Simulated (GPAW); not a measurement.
Records of electronic-structure calculations.

```cif
data_mgf2
_symmetry_space_group_name_H-M 'P4_2/mnm'
_symmetry_Int_Tables_number 136
_cell_length_a 4.6250
_cell_length_b 4.6250
_cell_length_c 3.0520
_cell_angle_alpha 90.000
_cell_angle_beta 90.000
_cell_angle_gamma 90.000
_cell_volume 65.28
loop_
_atom_site_label
_atom_site_type_symbol
_atom_site_symmetry_multiplicity
_atom_site_Wyckoff_symbol
_atom_site_fract_x
_atom_site_fract_y
_atom_site_fract_z
_atom_site_occupancy
Mg1 Mg 2 a 0.00000 0.00000 0.00000 1
F1 F 4 f 0.30300 0.30300 0.00000 1
_calc_subject 'MgF2 (Sellaite): one start, several treatments of the self-energy'
_calc_method 'DFT, LDA, plane waves, PAW (and 1 further level or step)'
_calc_program 'GPAW 26.7.0'
_calc_settings_of_one_run 'cutoff 600 eV, GPAW PAW setups 1.2.1 data release, 4×4×6 k-mesh, nbands 158'
_calc_cost '3 runs, 13 min in all on 4 MPI ranks of Arm Neoverse V2, shared host (the runs of this entry)'
_calc_notes 'The cell and positions come from the Crystallography Open Database and are kept as given unless a step says otherwise. Bands and cutoff are finite, so the gap is not at the basis limit. The miss can reach some tenths of an eV and take either sign; the mesh is an error of its own.'
_calc_g0w0_godby_needs_plasmon_pole '11.107 eV'
_calc_g0w0_with_ralda_vertex '11.671 eV'
_calc_known_limits 'not at the basis limit'
```

[Paths, hosts, dates, memory and timing lines, banners, echoed tables and standing remarks are left out of the program output.]

[Logs are printed without paths, hosts, clocks, repeated set-up lines and the standing remarks that a program may print on its own settings, such as how far it seeks lower states.]

[Runs of the session that timed out or met a known fault of the program may be left out.]

[Hosts, paths, dates, database ids (printed as entryN), source tags and the programs' standing remarks are cut or masked in the printed files.]
